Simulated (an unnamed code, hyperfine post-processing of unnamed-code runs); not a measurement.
# LiVCuO4: isotropic lines and sites in a paramagnetic 7Li spectrum

Calculated values: DFT, PBEsol+U, plane-wave PAW, default files (PAW set soft_2), collinear spin, scalar-relativistic (unnamed code), contact and point-dipole shifts scaled to 320 K with Θ = 0 K (a pure Curie law); spin-only moments, above the ordering temperature.

```cif
data_structure
_symmetry_space_group_name_H-M 'P 1'
_symmetry_Int_Tables_number 1
_cell_length_a 5.9688
_cell_length_b 5.9688
_cell_length_c 5.9688
_cell_angle_alpha 123.372
_cell_angle_beta 121.763
_cell_angle_gamma 85.613
_cell_volume 144.03
loop_
_atom_site_label
_atom_site_type_symbol
_atom_site_fract_x
_atom_site_fract_y
_atom_site_fract_z
_atom_site_occupancy
Cu1 Cu 0.00000 0.00000 0.00000 1
Cu2 Cu 0.50000 0.00000 0.50000 1
V3 V 0.86417 0.61417 0.25000 1
V4 V 0.13583 0.38583 0.75000 1
O5 O 0.25068 0.76405 0.01337 1
O6 O 0.25068 0.23731 0.48663 1
O7 O 0.74932 0.76269 0.51337 1
O8 O 0.74932 0.23595 0.98663 1
O9 O 0.74031 0.72426 0.01605 1
O10 O 0.20821 0.72426 0.48395 1
O11 O 0.25969 0.27574 0.98395 1
O12 O 0.79179 0.27574 0.51605 1
Li13 Li 0.50000 0.50000 0.50000 1
Li14 Li 0.50000 0.00000 0.00000 1
```

7Li MAS at 4.7 T (77.8 MHz), 20 kHz, 320 K; contact and dipolar shift alone, no orbital or quadrupolar part; lines under 1.5 % of the strongest are left out. Lines of the NMR spectrum (strongest = 100):

| position (ppm) | intensity |
| --- | --- |
| -265.2 | 13 |
| -8.0 | 100 |
| 249.1 | 10 |
| 506.3 | 2.4 |

Q: Find the isotropic shifts among the lines and assign them to the Li sites.

Sidebands are spaced by 257 ppm (the spinning rate over the resonance of 77.8 MHz). An isotropic line need not be the tallest: it is the area-weighted centre of its own family of sidebands, and the one that stays put when the rate is changed. Isotropic shifts: -8 ppm for atom 13 and the 1 atom equivalent to it (4 Cu through links of 82° (4) and 92° (4)), reduced anisotropy 308 ppm.

Cost of the run (unnamed code, SCF and fields at the nuclei, PBEsol+U, spin-polarised, LiVCuO4, 14 atoms, k-mesh 6×6×6, cutoff 420 eV): 29 s of wall time on 4 threads of Arm Neoverse V2, shared host.

[Logs are printed without paths, hosts, clocks, repeated set-up lines and the standing remarks that a program may print on its own settings, such as how far it seeks lower states.]

[Hosts, paths, dates, database ids (printed as entryN), source tags and the programs' standing remarks are cut or masked in the printed files.]
